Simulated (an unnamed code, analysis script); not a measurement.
# CmSe2: anisotropy, cost against accuracy, part 2 of 2

Aim: the energy of CmSe2 against the direction of its moments, and how it hangs on mesh and method.

unnamed code; PBE, PAW set soft_2.

So far. Step 3 (Collinear start 2: antiferro +-): It ends antiferromagnetic, with 6.67 μB on the largest site. Step 5 (Mesh refined): The run ends antiferromagnetic, with a net moment of 0 μB a cell.

In doubt: an open 5f shell, unless half filled, can sit in one of many states, so energies may not be the lowest and differences between runs may mislead.

### Step 6. Moments along [001], mesh 7×7×4

Level of this step: unnamed-code DFT on spinors with self-consistent spin-orbit coupling, moments typed along an axis; PBE, PAW default (unnamed code).

Spin–orbit coupling ties the moments to the lattice. One self-consistent run is made for each direction, alike in all else.

Input file input.yaml:

```yaml
crystal:
  lattice:
    - [4.096, 0.0, 0.0]
    - [0.0, 4.096, 0.0]
    - [0.0, 0.0, 8.369]
  atoms:
    - { symbol: Cm, position: [0.5, 0.0, 0.27], spin: 6.67, spin_axis: [0.0, 0.0, 1.0] }
    - { symbol: Cm, position: [0.0, 0.5, 0.73], spin: 6.67, spin_axis: [0.0, 0.0, -1.0] }
    - { symbol: Se, position: [0.0, 0.0, 0.0] }
    - { symbol: Se, position: [0.5, 0.5, 0.0] }
    - { symbol: Se, position: [0.5, 0.0, 0.63] }
    - { symbol: Se, position: [0.0, 0.5, 0.37] }
kpoints:
  mp_grid: { grid: [7, 7, 4] }
hamiltonian:
  xc: pbe
  noncollinear_xc: locally_collinear
scf:
  occupations: { method: fermi_dirac, width: 0.03 }
  max_iter: 120
  convergence: { dr2_threshold: 1.0e-08 }
  lower_state_search: "off"
basis:
  ecutwfc: 420.0
magnetization:
  noncollinear: true
  spin_orbit: true
output:
  hubbard: { sites: [{ species: Cm, l: f }] }
checkpoint:
  read: start
  write: ck
  compress: false
  write_wavefunctions: false
  write_every: 100000
```

Command:

```bash
$ dft run input.yaml --threads 1 --pin off --max-ram 2048MiB --backend cpu --events-out ev --progress --plain --runs-dir out
```

Numbers of over 12 decimals in the logs are rounded to 6 here.

What it wrote:

```text
Warning: checkpoint.read: spin treatment differs: saved collinear, current noncollinear; the saved charge density seeds this run and the saved magnetisation is carried along the axis that this deck's starting moments share; the saved density holds an absolute magnetisation of 1.4e1 μB; saved orbitals and DFT+U occupations are not carried; the saved PAW projector densities are carried along that axis
Cm: projections on atomic orbitals take those of the free atom [Xe 4f14 5d10] 5f7 6s2 6p6 6d1 7s2, of charge +0.00 (hamiltonian.pseudopotentials.projection_atoms); the dataset's partial waves leave at most 2.6e-5 of an orbital's norm unspanned inside its sphere
band count auto-derived: 124, from the close of a first SCF at 120 (N_el = 100.0; filled up to band 100; 120 by the electrons, moments and atoms)
[...]
Crystal: 6 atoms, lattice volume = 140.409 Å³
Basis set: ecut = 420 eV, 2731 PW (Γ)
Bands: 120, of which v1, the nominal top of the filled ones, is band 100 counted from 1 (99 counted from 0)
Symmetry: 8 space group operations + 8 with time reversal
[...]
k-points: 33 of 196
Projection manifold: j_resolved (fully-relativistic pseudo-atomic orbitals)
[...]
SCF iter   1: F=—  HF=-54499.132737 eV  |F-HF|=—  |Δ(HF+E_count)|=         —  Δρ=2.37e-2  dr2=9.27e-2  dr2_m=1.92e-1  ethr=9.32e-5  |M|=1.78e-15 ∫|m|=1.34e1 μB  |m|>n=0.0e0 m-floor=2.1e-3 τ_xc=0.0e0  β_m=0.30  ⟨swp⟩=2.3  Hψ=22162  notcnv=0
[...]
spin=Noncollinear: Resta preconditioning applied to the charge; magnetization (m_x, m_y, m_z) channels mix plain (no charge-response kernel on spin).
SCF iter   2: F=—  HF=-54499.144453 eV  |F-HF|=—  |Δ(HF+E_count)|=   1.17e-2  Δρ=1.81e-2  dr2=3.36e-2  dr2_m=1.12e-1  ethr=9.27e-5  |M|=4.63e-16 ∫|m|=1.34e1 μB  |m|>n=0.0e0 m-floor=7.4e-5 τ_xc=1.2e-18  β_m=0.65  ⟨swp⟩=2.1  Hψ=5790  notcnv=0
[...]
SCF iter   9: F=-54499.162504 eV  HF=-54499.162504 eV  |F-HF|=1.43e-7  |Δ(HF+E_count)|=   1.58e-7  Δρ=2.21e-6  dr2=9.41e-9  dr2_m=1.56e-10  ethr=1.00e-11  |M|=1.28e-15 ∫|m|=1.33e1 μB  |m|>n=0.0e0 m-floor=7.4e-5 τ_xc=6.4e-18  ⟨swp⟩=3.1  Hψ=10532  notcnv=0
SCF 1, on 120 bands, converged in 9 iterations: F = -54499.162504 eV; the run's SCF on all bands comes behind
[...]
The result of the SCF on 120 bands, without forces or a stress, told ahead of the SCF on all bands, whose result is the run's:
SCF converged after 9 iterations
Stability not checked: this state was not tested for a lower state beside it, because this non-collinear magnet's GGA is evaluated by the locally collinear projection, under which the energy is not smooth in the magnetisation (locally_collinear_gga; see scf.lower_state_search)
Magnetization: |M| = 0.0000 μB,  M = (-0.0000, -0.0000, -0.0000) μB
Absolute magnetization: 13.3264 μB (∫|m|, with the PAW one-centre terms)
  site 0: m = (+0.0000, -0.0000, +6.3629) μB, |m| = 6.3629 μB  (R = 1.24 Å)
  site 1: m = (-0.0000, +0.0000, -6.3629) μB, |m| = 6.3629 μB  (R = 1.24 Å)
  site 2: m = (+0.0000, +0.0000, -0.0000) μB, |m| = 0.0000 μB  (R = 1.19 Å)
  site 3: m = (-0.0000, -0.0000, +0.0000) μB, |m| = 0.0000 μB  (R = 1.19 Å)
  site 4: m = (-0.0000, -0.0000, +0.0063) μB, |m| = 0.0063 μB  (R = 1.24 Å)
  site 5: m = (-0.0000, -0.0000, -0.0063) μB, |m| = 0.0063 μB  (R = 1.24 Å)
Free energy (F): -54499.162504 eV
[...]
Internal energy: -54499.158321 eV  (E = F + TS)
E sigma→0 (E₀):  -54499.160413 eV
Entropy (-TS):   -0.004184 eV (-0.697 meV/atom)
Fermi energy:    13.212068 eV
[...]
--- Band table (eV; the first three rows and the last of 33) ---
  k-point 0: bands = [... 96 lower, 12.6384, 12.6384, 13.3932, 13.3932, 13.7456, 13.7456, 13.9107, 13.9107, ... 16 higher]
  k-point 1: bands = [... 96 lower, 12.3346, 12.3346, 13.5577, 13.5577, 13.7210, 13.7210, 13.9013, 13.9013, ... 16 higher]
  k-point 2: bands = [... 96 lower, 12.3354, 12.3354, 13.7132, 13.7132, 13.7590, 13.7590, 13.8941, 13.8941, ... 16 higher]
  k-point 32: bands = [... 96 lower, 11.5177, 11.5177, 13.7524, 13.7524, 13.8373, 13.8373, 14.1285, 14.1285, ... 16 higher]
Bands: 124, of which v1, the nominal top of the filled ones, is band 100 counted from 1 (99 counted from 0)
Projection manifold: j_resolved (fully-relativistic pseudo-atomic orbitals)
[...]
SCF iter   1: F=—  HF=-54499.162421 eV  |F-HF|=—  |Δ(HF+E_count)|=         —  Δρ=2.46e-6  dr2=1.22e-8  dr2_m=4.73e-10  ethr=6.59e-8  |M|=3.16e-17 ∫|m|=1.33e1 μB  |m|>n=0.0e0 m-floor=7.4e-5 τ_xc=6.3e-18  β_m=0.30  ⟨swp⟩=4.0  Hψ=27650  notcnv=0
eigensolver tolerance schedule: the retry pair's looser diagonalisation over-reported the residual by 5397.04 of it (diagonalisation noise at 0.13 of the residual, at the tolerance the schedule requests for it); recorded, not acted on — ethr = c·dr2/N_el stays at c = 1.0e-1
[...]
SCF iter   2: F=—  HF=-54499.162504 eV  |F-HF|=—  |Δ(HF+E_count)|=   8.32e-5  Δρ=1.46e-6  dr2=4.16e-9  dr2_m=1.01e-10  ethr=1.00e-11  |M|=5.55e-17 ∫|m|=1.33e1 μB  |m|>n=0.0e0 m-floor=7.4e-5 τ_xc=6.5e-18  β_m=0.43  ⟨swp⟩=2.4  Hψ=14692  notcnv=0
SCF iter   3: F=-54499.162504 eV  HF=-54499.162504 eV  |F-HF|=1.42e-7  |Δ(HF+E_count)|=   1.52e-7  Δρ=8.82e-7  dr2=1.90e-9  dr2_m=2.70e-10  ethr=4.16e-12  |M|=2.57e-15 ∫|m|=1.33e1 μB  |m|>n=0.0e0 m-floor=7.4e-5 τ_xc=6.4e-18  ⟨swp⟩=1.1  Hψ=11562  notcnv=0
SCF 2 converged in 3 iterations: F = -54499.162504 eV  dr2 = 1.90e-9
[...]
SCF converged after 12 iterations (9 of them on 120 bands)
[...]
Magnetization: |M| = 0.0000 μB,  M = (+0.0000, +0.0000, -0.0000) μB
Absolute magnetization: 13.3264 μB (∫|m|, with the PAW one-centre terms)
  site 0: m = (-0.0000, +0.0000, +6.3629) μB, |m| = 6.3629 μB  (R = 1.24 Å)
  site 1: m = (+0.0000, -0.0000, -6.3629) μB, |m| = 6.3629 μB  (R = 1.24 Å)
  site 2: m = (-0.0000, -0.0000, -0.0000) μB, |m| = 0.0000 μB  (R = 1.19 Å)
  site 3: m = (+0.0000, +0.0000, +0.0000) μB, |m| = 0.0000 μB  (R = 1.19 Å)
  site 4: m = (-0.0000, +0.0000, +0.0063) μB, |m| = 0.0063 μB  (R = 1.24 Å)
  site 5: m = (-0.0000, -0.0000, -0.0063) μB, |m| = 0.0063 μB  (R = 1.24 Å)
Free energy (F): -54499.162504 eV
[...]
Internal energy: -54499.158321 eV  (E = F + TS)
E sigma→0 (E₀):  -54499.160412 eV
Entropy (-TS):   -0.004184 eV (-0.697 meV/atom)
Fermi energy:    13.212070 eV
[...]
--- Band table (eV; the first three rows and the last of 33) ---
  k-point 0: bands = [... 96 lower, 12.6384, 12.6384, 13.3932, 13.3932, 13.7456, 13.7456, 13.9107, 13.9107, ... 20 higher]
  k-point 1: bands = [... 96 lower, 12.3346, 12.3346, 13.5577, 13.5577, 13.7210, 13.7210, 13.9013, 13.9013, ... 20 higher]
  k-point 2: bands = [... 96 lower, 12.3354, 12.3354, 13.7132, 13.7132, 13.7590, 13.7590, 13.8941, 13.8941, ... 20 higher]
  k-point 32: bands = [... 96 lower, 11.5177, 11.5177, 13.7523, 13.7523, 13.8372, 13.8372, 14.1285, 14.1285, ... 20 higher]
--- Occupation matrices: 2 shells (Löwdin-built; ε = 2.00e-2, provisional) ---
  Cm0 f_5F: site group C4v (4mm)
  Cm0 f_5F spinor Tr n = 7.2029  λ = 0.015 0.019 0.024 0.040 0.044 0.046 0.052 0.992 0.993 0.995 0.995 0.996 0.996 0.996  [7× z3 0.14 E3/2(0.57) | 7× x(x2-3y2) 0.14 E3/2(0.57)]
  Cm1 f_5F: site group C4v (4mm)
[...]
Tr n, λ and their labels are of the run-group-symmetrised matrices; stabiliser: 16 of 32 elements of G0×{1,Θ} (closed), max defect 3.7e-15 at τ = 4.2e-3
```

Wall time 6.3 min (1 thread of Arm Neoverse V2, shared host); peak memory 1.4 GiB.

It ends antiferromagnetic, with 6.36 μB on the largest site. The orbital moment of Cm no. 1 has a size of 0.22 μB.

Orbital moment of the d or f shell by atom:

```csv
atom,x (μB),y (μB),z (μB),size
Cm1,0.000,0.000,0.225,0.225
Cm2,0.000,0.000,-0.225,0.225
```

### Step 7. Moments along [100], mesh 7×7×4

Changes to input.yaml since step 6:

```diff
@@ -6,4 +6,4 @@
   atoms:
-    - { symbol: Cm, position: [0.5, 0.0, 0.27], spin: 6.67, spin_axis: [0.0, 0.0, 1.0] }
-    - { symbol: Cm, position: [0.0, 0.5, 0.73], spin: 6.67, spin_axis: [0.0, 0.0, -1.0] }
+    - { symbol: Cm, position: [0.5, 0.0, 0.27], spin: 6.67, spin_axis: [1.0, 0.0, 0.0] }
+    - { symbol: Cm, position: [0.0, 0.5, 0.73], spin: 6.67, spin_axis: [-1.0, 0.0, 0.0] }
     - { symbol: Se, position: [0.0, 0.0, 0.0] }
```

What it wrote:

```text
[...]
Crystal: 6 atoms, lattice volume = 140.409 Å³
Basis set: ecut = 420 eV, 2731 PW (Γ)
Bands: 120, of which v1, the nominal top of the filled ones, is band 100 counted from 1 (99 counted from 0)
Symmetry: 4 space group operations + 4 with time reversal
[...]
k-points: 84 of 196
[...]
k-point 83: bands = [... 96 lower, 11.8455, 11.8455, 12.0938, 12.0938, 12.9760, 12.9760, 14.0034, 14.0034, ... 20 higher]
--- Occupation matrices: 2 shells (Löwdin-built; ε = 2.00e-2, provisional) ---
  Cm0 f_5F: site group C4v (4mm)
  Cm0 f_5F spinor Tr n = 7.2049  λ = 0.016 0.017 0.026 0.037 0.038 0.049 0.060 0.991 0.994 0.994 0.995 0.995 0.996 0.996  [7× y(3x2-y2) 0.14 E3/2(0.54) | 7× yz2 0.14 E3/2(0.60)]
  Cm1 f_5F: site group C4v (4mm)
[...]
[key lines of the parts left out:]
SCF converged after 12 iterations (9 of them on 120 bands)
Magnetization: |M| = 0.0000 μB,  M = (-0.0000, +0.0000, -0.0000) μB
Free energy (F): -54499.167556 eV
Fermi energy:    13.192617 eV
```

The job ended after 15 min (1 thread; peak memory 1.9 GiB).

It ends antiferromagnetic, with 6.36 μB on the largest site. The orbital moment of Cm no. 1 has a size of 0.25 μB.

Between step 6 and this run (direction [100]) the value for the largest orbital moment of the d or f shell moves from 0.225 μB to 0.249 μB (+11 %).

### Step 8. Moments along [110], mesh 7×7×4

Changes to input.yaml since step 7:

```diff
@@ -6,4 +6,4 @@
   atoms:
-    - { symbol: Cm, position: [0.5, 0.0, 0.27], spin: 6.67, spin_axis: [1.0, 0.0, 0.0] }
-    - { symbol: Cm, position: [0.0, 0.5, 0.73], spin: 6.67, spin_axis: [-1.0, 0.0, 0.0] }
+    - { symbol: Cm, position: [0.5, 0.0, 0.27], spin: 6.67, spin_axis: [0.707107, 0.707107, 0.0] }
+    - { symbol: Cm, position: [0.0, 0.5, 0.73], spin: 6.67, spin_axis: [-0.707107, -0.707107, 0.0] }
     - { symbol: Se, position: [0.0, 0.0, 0.0] }
```

What it wrote:

```text
[...]
Crystal: 6 atoms, lattice volume = 140.409 Å³
Basis set: ecut = 420 eV, 2731 PW (Γ)
Bands: 120, of which v1, the nominal top of the filled ones, is band 100 counted from 1 (99 counted from 0)
Symmetry: 4 space group operations + 4 with time reversal
[...]
k-points: 84 of 196
[...]
k-point 83: bands = [... 96 lower, 11.8983, 11.8983, 12.4978, 12.4978, 13.8283, 13.8283, 13.9208, 13.9208, ... 20 higher]
--- Occupation matrices: 2 shells (Löwdin-built; ε = 2.00e-2, provisional) ---
  Cm0 f_5F: site group C4v (4mm)
  Cm0 f_5F spinor Tr n = 7.2049  λ = 0.016 0.017 0.026 0.037 0.039 0.046 0.062 0.992 0.993 0.995 0.995 0.996 0.996 0.996  [7× x(x2-3y2) 0.14 E3/2(0.54) | 7× z3 0.14 E3/2(0.60)]
  Cm1 f_5F: site group C4v (4mm)
[...]
[key lines of the parts left out:]
SCF converged after 12 iterations (9 of them on 120 bands)
Magnetization: |M| = 0.0000 μB,  M = (-0.0000, +0.0000, +0.0000) μB
Free energy (F): -54499.167680 eV
Fermi energy:    13.195366 eV
```

Run time: 15 min. Hardware: 1 thread; peak memory 1.9 GiB.

It ends antiferromagnetic, with 6.36 μB on the largest site. The orbital moment of Cm no. 1 has a size of 0.25 μB.

Between step 6 and this run (direction [110]) the value for the largest orbital moment of the d or f shell moves from 0.225 μB to 0.249 μB (+11 %).

### Step 9. Moments 45 degrees from [001], mesh 7×7×4

Changes to input.yaml since step 8:

```diff
@@ -6,4 +6,4 @@
   atoms:
-    - { symbol: Cm, position: [0.5, 0.0, 0.27], spin: 6.67, spin_axis: [0.707107, 0.707107, 0.0] }
-    - { symbol: Cm, position: [0.0, 0.5, 0.73], spin: 6.67, spin_axis: [-0.707107, -0.707107, 0.0] }
+    - { symbol: Cm, position: [0.5, 0.0, 0.27], spin: 6.67, spin_axis: [0.707107, 0.0, 0.707107] }
+    - { symbol: Cm, position: [0.0, 0.5, 0.73], spin: 6.67, spin_axis: [-0.707107, 0.0, -0.707107] }
     - { symbol: Se, position: [0.0, 0.0, 0.0] }
```

What it wrote:

```text
Warning: checkpoint.read: spin treatment differs: saved collinear, current noncollinear; the saved charge density seeds this run and the saved magnetisation is carried along the axis that this deck's starting moments share; the saved density holds an absolute magnetisation of 1.4e1 μB; saved orbitals and DFT+U occupations are not carried; the saved PAW projector densities are carried along that axis
[...]
SCF iter  16: F=—  HF=-54499.167409 eV  |F-HF|=—  |Δ(HF+E_count)|=   4.62e-5  Δρ=6.85e-4  dr2=2.08e-5  dr2_m=1.88e-4  ethr=2.61e-9  |M|=1.59e-15 ∫|m|=1.33e1 μB  |m|>n=0.0e0 m-floor=0.0e0 τ_xc=1.7e-17  β_m=0.95  ⟨swp⟩=8.4  Hψ=77901  notcnv=0  defer=6  reapply=105  recentre
SCF iter  17: F=—  HF=-54499.167115 eV  |F-HF|=—  |Δ(HF+E_count)|=   2.93e-4  Δρ=7.50e-4  dr2=2.96e-5  dr2_m=2.41e-4  ethr=2.61e-9  |M|=3.64e-16 ∫|m|=1.33e1 μB  |m|>n=0.0e0 m-floor=0.0e0 τ_xc=4.6e-17  β_m=0.53  ⟨swp⟩=8.9  Hψ=82514  notcnv=0  defer=8  reapply=105
```

Elapsed: 40 min, on 1 thread; peak memory 1.8 GiB.

The run was cut off at the time left to it in the session, and no result is taken from it.

### Step 10. Moments along [001], mesh 10×10×5

The anisotropy is a small difference of large sums over k, so the mesh is changed to 10×10×5.

input.yaml, the sections that differ from step 9:

```yaml
crystal:
  lattice:
    - [4.096, 0.0, 0.0]
    - [0.0, 4.096, 0.0]
    - [0.0, 0.0, 8.369]
  atoms:
    - { symbol: Cm, position: [0.5, 0.0, 0.27], spin: 6.67, spin_axis: [0.0, 0.0, 1.0] }
    - { symbol: Cm, position: [0.0, 0.5, 0.73], spin: 6.67, spin_axis: [0.0, 0.0, -1.0] }
    - { symbol: Se, position: [0.0, 0.0, 0.0] }
    - { symbol: Se, position: [0.5, 0.5, 0.0] }
    - { symbol: Se, position: [0.5, 0.0, 0.63] }
    - { symbol: Se, position: [0.0, 0.5, 0.37] }
kpoints:
  mp_grid: { grid: [10, 10, 5] }
# hamiltonian, scf, basis, magnetization, output, checkpoint: as in step 9
```

What it wrote:

```text
[...]
Crystal: 6 atoms, lattice volume = 140.409 Å³
Basis set: ecut = 420 eV, 2731 PW (Γ)
Bands: 120, of which v1, the nominal top of the filled ones, is band 100 counted from 1 (99 counted from 0)
Symmetry: 8 space group operations + 8 with time reversal
[...]
k-points: 75 of 500
[...]
k-point 2: bands = [... 96 lower, 12.3263, 12.3263, 13.7135, 13.7135, 13.7171, 13.7171, 13.8931, 13.8931, ... 20 higher]
  k-point 74: bands = [... 96 lower, 11.4959, 11.4959, 13.7535, 13.7535, 13.8613, 13.8613, 14.1260, 14.1260, ... 20 higher]
--- Occupation matrices: 2 shells (Löwdin-built; ε = 2.00e-2, provisional) ---
  Cm0 f_5F: site group C4v (4mm)
[...]
Cm1 f_5F: site group C4v (4mm)
[...]
[key lines of the parts left out:]
SCF converged after 14 iterations (11 of them on 120 bands)
Magnetization: |M| = 0.0000 μB,  M = (-0.0000, +0.0000, +0.0000) μB
Free energy (F): -54499.160304 eV
Fermi energy:    13.134103 eV
```

Elapsed: 15 min, on 1 thread; peak memory 1.7 GiB.

It ends antiferromagnetic, with 6.36 μB on the largest site. The orbital moment of Cm no. 1 has a size of 0.22 μB.

### Step 11. Moments 45 degrees from [001], mesh 10×10×5

Changes to input.yaml since step 10:

```diff
@@ -6,4 +6,4 @@
   atoms:
-    - { symbol: Cm, position: [0.5, 0.0, 0.27], spin: 6.67, spin_axis: [0.0, 0.0, 1.0] }
-    - { symbol: Cm, position: [0.0, 0.5, 0.73], spin: 6.67, spin_axis: [0.0, 0.0, -1.0] }
+    - { symbol: Cm, position: [0.5, 0.0, 0.27], spin: 6.67, spin_axis: [0.707107, 0.0, 0.707107] }
+    - { symbol: Cm, position: [0.0, 0.5, 0.73], spin: 6.67, spin_axis: [-0.707107, 0.0, -0.707107] }
     - { symbol: Se, position: [0.0, 0.0, 0.0] }
```

Command:

```bash
$ dft run input.yaml --threads 2 --pin off --max-ram 4096MiB --backend cpu --events-out ev --progress --plain --runs-dir out
```

What it wrote:

```text
Warning: checkpoint.read: spin treatment differs: saved collinear, current noncollinear; the saved charge density seeds this run and the saved magnetisation is carried along the axis that this deck's starting moments share; the saved density holds an absolute magnetisation of 1.4e1 μB; saved orbitals and DFT+U occupations are not carried; the saved PAW projector densities are carried along that axis
[...]
SCF iter   4: F=—  HF=-54499.163432 eV  |F-HF|=—  |Δ(HF+E_count)|=         —  Δρ=7.44e-4  dr2=7.60e-4  dr2_m=1.72e-4  ethr=3.87e-7  |M|=1.17e-15 ∫|m|=1.33e1 μB  |m|>n=0.0e0 m-floor=0.0e0 τ_xc=9.1e-17  β_m=0.66  ⟨swp⟩=5.0  Hψ=114355  notcnv=0
SCF iter   5: F=—  HF=-54499.163679 eV  |F-HF|=—  |Δ(HF+E_count)|=   2.47e-4  Δρ=4.01e-4  dr2=4.24e-5  dr2_m=1.08e-4  ethr=3.87e-7  |M|=1.66e-15 ∫|m|=1.33e1 μB  |m|>n=0.0e0 m-floor=0.0e0 τ_xc=8.9e-17  β_m=0.83  ⟨swp⟩=5.0  Hψ=105345  notcnv=0
```

Wall time 16 min (2 threads); peak memory 3.6 GiB.

The run was cut off at the time left to it in the session, and no result is taken from it.

The spin–orbit runs not shown (2) differ from those above in the direction alone.

### Step 12. Side runs that gave no result

| changed | outcome |
| --- | --- |
| none (memory cap of the command) | refused or stopped by the program |

### Step 13. Spin and orbital moments

Atoms are numbered from 1 in the order of the input (the log counts from 0); those that repeat these sizes, with either sign, are left out. Spin and orbital moments of the d and f shells:

```csv
method,basis,mesh,direction,atom,shell spin along it (μB),orbital moment along it (μB)
self-consistent,PAW,7x7x4,[001],Cm no. 1,6.413,0.2249
self-consistent,PAW,7x7x4,[100],Cm no. 1,6.413,0.2491
self-consistent,PAW,7x7x4,[110],Cm no. 1,6.413,0.2493
self-consistent,PAW,10x10x5,[001],Cm no. 1,6.414,0.2218
self-consistent,PAW,10x10x5,[100],Cm no. 1,6.413,0.244
self-consistent,PAW,10x10x5,[110],Cm no. 1,6.413,0.2459
```

### Step 14. What came out

| Item | Value |
| --- | --- |
| shell spin of Cm no. 1, moments [001] | 6.41 μB |
| orbital moment of Cm no. 1 along its axis, moments [001] | 0.222 μB |

**Reading.** On Cm no. 1 the orbital moment is parallel to the spin and runs from 0.22 to 0.25 μB over directions and meshes. Energy differences between runs with 5f moments are listed as in doubt for this program, so their energies are not subtracted and no easy axis is named. The runs on the finest mesh spread over 6.1 meV a cell. Without a U, semilocal functionals delocalise the d or f electrons of such compounds, which shrinks moments, overestimates superexchange, narrows or closes the gap and can change the order. Only this order was carried on, and the real compound can order otherwise. Energies are free energies at a smearing of 0.03 eV, and with partly filled levels differences shift, at times strongly, as the smearing goes to zero. In doubt: the program's search for lower states was switched off, so a lower magnetic state than those reached may exist.

[Logs and program files are shortened in this print: banners, set-up blocks, solver, clock and traceback lines can be left out without a mark of their own.]

[Logs are printed without paths, hosts, clocks, repeated set-up lines and the standing remarks that a program may print on its own settings, such as how far it seeks lower states.]

[Hosts, paths, dates, database ids (printed as entryN), source tags and the programs' standing remarks are cut or masked in the printed files.]
